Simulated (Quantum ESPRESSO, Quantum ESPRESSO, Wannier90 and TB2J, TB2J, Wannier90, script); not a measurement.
# TB2J couplings of CoO against self-consistent energies

How well do couplings taken about one state of CoO predict the energy of another order?

Method: PBE, plane waves, collinear spins, in Quantum ESPRESSO, Wannier90 and TB2J.

### Step 1. Set-up

Symmetry: Fm-3m, No. 225, cubic system. The conventional cell has a = 4.263 Å, b = 4.263 Å, c = 4.263 Å, α = 90.00°, β = 90.00°, γ = 90.00°. Co has 6 O at 2.13 Å nearest. Nearest to O lie 6 Co at 2.13 Å. Farther neighbours and most contacts between anions are not listed.

The cell is taken from the Crystallography Open Database. 

### Step 2. Self-consistent run

Isotropic couplings come from the two spin channels of a collinear state, so this run has no spin–orbit coupling. It also sets the energy scale for the windows.

Starting order: parallel moments.

scf.in

```
&control
  calculation = 'scf', prefix = 'w', outdir = './tmp', pseudo_dir = './pseudo'
/
&system
  ibrav = 0, nat = 2, ntyp = 2
  ecutwfc = 82
  occupations = 'smearing', smearing = 'fd', degauss = 0.003675
  nbnd = 17
  nspin = 2
  starting_magnetization(1) = 0.265
/
&electrons
  conv_thr = 1e-09, mixing_beta = 0.4, mixing_mode = 'plain', electron_maxstep = 100
/
CELL_PARAMETERS angstrom
 0.00000000 2.13150000 2.13150000
 2.13150000 0.00000000 2.13150000
 2.13150000 2.13150000 0.00000000
ATOMIC_SPECIES
 Co 1.0 Co.upf
 O 1.0 O.upf
ATOMIC_POSITIONS crystal
 Co 0.00000000 0.00000000 0.00000000
 O 0.50000000 0.50000000 0.50000000
K_POINTS automatic
 8 8 8 0 0 0
```

Command:

```bash
> OMP_NUM_THREADS=1 mpirun -n 4 pw.x -nk 4 -in scf.in > scf.out
```

Numbers of over 12 decimals in the logs are rounded to 6 here.

The program printed:

```text
[excerpt: banner, timings and solver notes left out]
Program PWSCF v.7.5 starts
     bravais-lattice index     =            0
     lattice parameter (alat)  =       5.6964  a.u.
     unit-cell volume          =     130.7021 (a.u.)^3
     number of atoms/cell      =            2
     number of atomic types    =            2
     number of electrons       =        23.00
     number of Kohn-Sham states=           17
     kinetic-energy cutoff     =      82.0000  Ry
     charge density cutoff     =     328.0000  Ry
     scf convergence threshold =      1.0E-09
     mixing beta               =       0.4000
     number of iterations used =            8  plain     mixing
     Exchange-correlation= PBE
                           (   1   4   3   4   0   0   0)
     celldm(1)=   5.696383  celldm(2)=   0.000000  celldm(3)=   0.000000
     celldm(4)=   0.000000  celldm(5)=   0.000000  celldm(6)=   0.000000
     crystal axes: (cart. coord. in units of alat)
               a(1) = (   0.000000   0.707107   0.707107 )
               a(2) = (   0.707107   0.000000   0.707107 )
               a(3) = (   0.707107   0.707107   0.000000 )
     reciprocal axes: (cart. coord. in units 2 pi/alat)
               b(1) = ( -0.707107  0.707107  0.707107 )
               b(2) = (  0.707107 -0.707107  0.707107 )
               b(3) = (  0.707107  0.707107 -0.707107 )
     PseudoPot. # 1 for Co read from file:
     ./pseudo/Co.upf
     Pseudo is Norm-conserving + core correction, Zval = 17.0
     Generated using ONCVPSP code by D. R. Hamann
     PseudoPot. # 2 for O  read from file:
     ./pseudo/O.upf
     Pseudo is Norm-conserving + core correction, Zval =  6.0
     Generated using ONCVPSP code by D. R. Hamann
     atomic species   valence    mass     pseudopotential
     Co               17.00     1.00000     Co( 1.00)
     O                 6.00     1.00000     O ( 1.00)
     Starting magnetic structure
     atomic species   magnetization
     Co              0.265
     O               0.000
     48 Sym. Ops., with inversion, found
   Cartesian axes
     site n.     atom                  positions (alat units)
         1        Co     tau(   1) = (   0.0000000   0.0000000   0.0000000  )
         2        O      tau(   2) = (   0.7071068   0.7071068   0.7071068  )
     number of k points=    29  Fermi-Dirac smearing, width (Ry)=  0.0037
[... cut ...]
          k =-0.1768-0.5303 0.7071 (  1654 PWs)   bands (ev):
   -80.0278 -43.2442 -43.2280 -43.2237  -4.2887   7.7356   9.6012   9.7859
    12.8572  14.2078  14.2887  14.9278  15.6920  21.4471  24.4924  25.5875
    29.3363
          k =-0.0884-0.4419 0.6187 (  1640 PWs)   bands (ev):
   -80.0272 -43.2433 -43.2337 -43.2242  -4.1394   7.9369   8.7696   9.5449
    13.3685  14.0427  14.2820  15.1861  15.7985  22.5274  23.9219  24.8849
    28.5270
          k = 0.0000-0.3536 0.5303 (  1639 PWs)   bands (ev):
   -80.0274 -43.2413 -43.2355 -43.2219  -4.1573   7.8202   8.6741   9.5033
    13.7652  13.8597  14.2799  15.1324  16.1869  22.8263  23.7341  24.5914
    28.5945
          k =-0.7071 0.1768-0.0000 (  1642 PWs)   bands (ev):
   -80.0271 -43.2464 -43.2303 -43.2272  -4.1523   7.9083   9.4859   9.6332
    12.7730  14.1940  14.2738  14.9392  15.3858  21.5871  24.3079  25.4683
    29.0554
          k =-0.7071 0.3536 0.0000 (  1628 PWs)   bands (ev):
   -80.0270 -43.2384 -43.2384 -43.2264  -4.1008   8.5120   8.5120   9.1078
    13.7594  13.7594  14.2739  14.9978  15.7219  22.9876  24.5538  24.5538
    27.3260
     the Fermi energy is    14.1310 ev
!    total energy              =    -339.06477384 Ry
     estimated scf accuracy    <          8.7E-10 Ry
     smearing contrib. (-TS)   =      -0.00243725 Ry
     internal energy E=F+TS    =    -339.06233659 Ry
     The total energy is F=E-TS. E is the sum of the following terms:
     one-electron contribution =    -153.36684875 Ry
     hartree contribution      =      91.33221402 Ry
     xc contribution           =     -64.46484015 Ry
     ewald contribution        =    -212.56286172 Ry
     total magnetization       =     2.98 Bohr mag/cell
     absolute magnetization    =     3.00 Bohr mag/cell
     convergence has been achieved in  12 iterations
     XML data file, charge density, pseudopotentials, collected wavefunctions
     Called by init_run:
     Called by electrons:
     Called by c_bands:
     Called by *egterg:
     Called by h_psi:
                                        0.00s GPU  (     520 calls)
     General routines
     Parallel routines
=------------------------------------------------------------------------------=
   JOB DONE.
=------------------------------------------------------------------------------=
=------------------------------------------------------------------------------=
   JOB DONE.
=------------------------------------------------------------------------------=
```

Run time: 6.8 s. Hardware: 4 MPI ranks of Intel Xeon Platinum 8488C (Sapphire Rapids), shared host.

Numbers from this step:

* Fermi energy: 14.13 eV
* magnetization: 2.98 μB
* absolute magnetization: 3 μB

Spin moment in the sphere by atom:

| atom | spin moment in the sphere (μB) |
| --- | --- |
| Co1 | 2.53 |
| O2 | 0.35 |

The run ends ferromagnetic, in the typed pattern.

### Step 3. Non-self-consistent run

This interface needs every point of a uniform mesh, without symmetry, and many empty states for the outer window.

nscf.in

```
&control
  calculation = 'nscf', prefix = 'w', outdir = './tmp', pseudo_dir = './pseudo', verbosity = 'low'
/
&system
  ibrav = 0, nat = 2, ntyp = 2
  ecutwfc = 82
  occupations = 'smearing', smearing = 'fd', degauss = 0.003675
  nbnd = 21
  nspin = 2
  starting_magnetization(1) = 0.265
  nosym = .true., noinv = .true.
/
&electrons
  conv_thr = 1e-09, mixing_beta = 0.4, mixing_mode = 'plain', electron_maxstep = 100, diago_full_acc = .true.
/
CELL_PARAMETERS angstrom
 0.00000000 2.13150000 2.13150000
 2.13150000 0.00000000 2.13150000
 2.13150000 2.13150000 0.00000000
ATOMIC_SPECIES
 Co 1.0 Co.upf
 O 1.0 O.upf
ATOMIC_POSITIONS crystal
 Co 0.00000000 0.00000000 0.00000000
 O 0.50000000 0.50000000 0.50000000
K_POINTS crystal
216
 0.0000000000 0.0000000000 0.0000000000 0.00462963
 0.0000000000 0.0000000000 0.1666666667 0.00462963
 0.0000000000 0.0000000000 0.3333333333 0.00462963
 ... (the rest of the uniform mesh)
```

Command:

```bash
> OMP_NUM_THREADS=1 mpirun -n 4 pw.x -nk 4 -in nscf.in > nscf.out
```

The program printed:

```text
[excerpt: banner, timings and solver notes left out]
[banner, memory and clock lines left out]
     bravais-lattice index     =            0
     lattice parameter (alat)  =       5.6964  a.u.
     unit-cell volume          =     130.7021 (a.u.)^3
     number of atoms/cell      =            2
     number of atomic types    =            2
     number of electrons       =        23.00
     number of Kohn-Sham states=           21
     kinetic-energy cutoff     =      82.0000  Ry
     charge density cutoff     =     328.0000  Ry
[...]
new r_m :   0.2917 (alat units)  1.6615 (a.u.) for type    2
     The potential is recalculated from file :
     ./tmp/w.save/charge-density
     Starting wfcs are   14 randomized atomic wfcs +    7 random wfcs
     Band Structure Calculation
     End of band structure calculation
     Number of k-points >= 100: set verbosity='high' to print the bands.
     the Fermi energy is    14.1297 ev
     (compare with:    14.1310 eV, computed in scf)
     XML data file, pseudopotentials, collected wavefunctions
                                        0.00s GPU  (    3602 calls)
                                        0.00s GPU  (    3602 calls)
```

Elapsed: 24 s, on 4 MPI ranks.

### Step 4. The interface to Wannier90, spin up

Overlaps and projections are written for Wannier90; the same call with spin_component = 'down' serves the other channel.

pw2wan.in

```
&inputpp
  outdir = './tmp', prefix = 'w', seedname = 'w_up'
  write_mmn = .true., write_amn = .true., spin_component = 'up'
/
```

Command:

```bash
> OMP_NUM_THREADS=1 mpirun -n 4 pw2wannier90.x -in pw2wan.in > pw2wannier90_up.out
```

The program printed:

```text
[excerpt: banner, timings and solver notes left out]
[banner, memory and clock lines left out]
     Reading nscf_save data
     ./tmp/w.save/
     IMPORTANT: XC functional enforced from input :
     Exchange-correlation= PBE
                           (   1   4   3   4   0   0   0)
     Any further DFT definition will be discarded
     Please, verify this is what you really want
     Reading collected, re-writing distributed wavefunctions
      Spin CASE ( up )
  Wannier mode is: standalone
  -----------------
  *** Reading nnkp
  -----------------
[...]
0.000000    0.000000    0.000000  2  2  1    1.000000
[... cut ...]
  Reading data about k-point neighbours
  All neighbours are found
  Opening pp-files
  *** Compute  A projections
  Number of local k points =      432
     431     432
  AMN calculated
  ---------------
  *** Compute  M
  ---------------
  Number of local k points =      432
     431     432
  MMN calculated
  *** Orbital terms are not computed
  *** SHC terms are not computed
  ----------------
  *** Write bands
  ----------------
  *** Plot info is not printed
  *** Parity info is not printed
  ------------
  *** Stop pp
  ------------
     Internal routines:
     Internal routines:
```

Elapsed: 8.8 s, on 4 MPI ranks.

### Step 5. Wannier90, spin up

The subspace is chosen for smoothness across the zone with the frozen states kept; with no localisation steps the functions are the projections of the trial orbitals on that subspace.

w_up.win

```
num_wann = 10
num_bands = 17
exclude_bands = 1-4
dis_win_max = 35.46
dis_froz_max = 17.13
dis_num_iter = 100
dis_conv_tol = 1e-7
dis_mix_ratio = 0.8
num_iter = 0
conv_tol = 1e-6
conv_window = 4
num_print_cycles = 50
guiding_centres = true
write_hr = true
write_xyz = true
begin projections
f=0.000000,0.000000,0.000000:s;d
f=0.500000,0.500000,0.500000:s;p
end projections
begin unit_cell_cart
ang
 0.00000000 2.13150000 2.13150000
 2.13150000 0.00000000 2.13150000
 2.13150000 2.13150000 0.00000000
end unit_cell_cart
begin atoms_frac
Co 0.00000000 0.00000000 0.00000000
O 0.50000000 0.50000000 0.50000000
end atoms_frac
mp_grid = 6 6 6
begin kpoints
 0.0000000000 0.0000000000 0.0000000000
 0.0000000000 0.0000000000 0.1666666667
 0.0000000000 0.0000000000 0.3333333333
 ... (the rest of the uniform mesh)
end kpoints
```

Command:

```bash
> OMP_NUM_THREADS=1 mpirun -n 4 wannier90.x w_up > wannier90_up.out
```

The program printed:

```text
[excerpt: banners, tables of k-points and intermediate centres left out]
                                    SYSTEM
                                    ------
                              Lattice Vectors (Ang)
                    a_1     0.000000   2.131500   2.131500
                    a_2     2.131500   0.000000   2.131500
                    a_3     2.131500   2.131500   0.000000
                   Unit Cell Volume:      19.36805  (Ang^3)
                        Reciprocal-Space Vectors (Ang^-1)
                    b_1    -1.473888   1.473888   1.473888
[...]
 All done: wannier90 exiting
```

Read from the output:

```
gauge-invariant spread : 5.720 Å²
diagonal spread        : 0 Å²
off-diagonal spread    : 1.513 Å²
total spread           : 7.233 Å²
```

Interpolated by postw90 (geninterp) along a path through the zone, the model misses the run's bands near the Fermi energy by 20 meV r.m.s. (112 meV at most).

### Step 6. Wannier90, spin down

w_dn.win is the same file as w_up.win; the overlaps are those of the other spin channel.

Command:

```bash
> OMP_NUM_THREADS=1 mpirun -n 4 wannier90.x w_dn > wannier90_dn.out
```

The program printed:

```text
[excerpt: banners, tables of k-points and intermediate centres left out]
                                    SYSTEM
                                    ------
                              Lattice Vectors (Ang)
                    a_1     0.000000   2.131500   2.131500
                    a_2     2.131500   0.000000   2.131500
                    a_3     2.131500   2.131500   0.000000
                   Unit Cell Volume:      19.36805  (Ang^3)
                        Reciprocal-Space Vectors (Ang^-1)
                    b_1    -1.473888   1.473888   1.473888
[...]
 All done: wannier90 exiting
```

This step gave:

```yaml
gauge_invariant_spread: 6.100 Å²
diagonal_spread: 0 Å²
off_diagonal_spread: 1.504 Å²
total_spread: 7.604 Å²
```

Interpolated by postw90 (geninterp) along a path through the zone, the model misses the run's bands near the Fermi energy by 1.8 meV r.m.s. (5.5 meV at most).

### Step 7. Couplings by TB2J, mesh 9×9×9

TB2J builds Green's functions from the two spin models and rotates the on-site exchange splitting of each magnetic atom.

Command:

```bash
> OMP_NUM_THREADS=1 wann2J.py --posfile POSCAR --efermi 14.1310 --kmesh 9 9 9 --elements Co --prefix_up w_up --prefix_down w_dn --emin -21.4 --nz 60 --rcut 8 --np 1 --output_path TB2J_results > tb2j.out
```

The program printed:

```text
TB2J version 0.9.22
Copyright (C) 2018-2026  TB2J group.
This software is distributed with the 2-Clause BSD License, without any warranty. For more details, see the LICENSE file delivered with this software.
Reading atomic structure from file ./POSCAR.
Reading Wannier90 hamiltonian: spin up.
Reading Wannier90 hamiltonian: spin down.
Starting to calculate exchange.
Using CPU for calculation.
starting to prepare eigenvalues and eigenvectors for 729 k-points...
Finished preparing eigenvalues and eigenvectors.
starting to prepare eigenvalues and eigenvectors for 729 k-points...
Finished preparing eigenvalues and eigenvectors.
A gap is found at -20.724334, set emin to it.
Green's function Calculation started.
All calculation finished. The results are in TB2J_results directory.
```

The first shells (meV; mean, least and largest); the sums below use all pairs:

```
 pair  distance (Å)  pairs     mean   least  largest
Co-Co         3.014     12     2.84    2.83     2.84
Co-Co         4.263      6    -21.2   -21.2    -21.2
Co-Co         5.221     24    0.103   0.101    0.105
Co-Co         6.029     12    0.776   0.769    0.783
Co-Co         6.740     24   -0.106  -0.108   -0.103
Co-Co         7.384      8  -0.0625  -0.063  -0.0624
```

[end of part 1 of 2]

[Logs and program files are shortened in this print: banners, set-up blocks, solver, clock and traceback lines can be left out without a mark of their own.]

[Logs are printed without paths, hosts, clocks, repeated set-up lines and the standing remarks that a program may print on its own settings, such as how far it seeks lower states.]

[Hosts, paths, dates, database ids (printed as entryN), source tags and the programs' standing remarks are cut or masked in the printed files.]

[Where a cell is said to come from a database of computed structures, the database is the Materials Project.]

[Lattice constants of own cells that a recipe calls measured were typed without a cited source.]
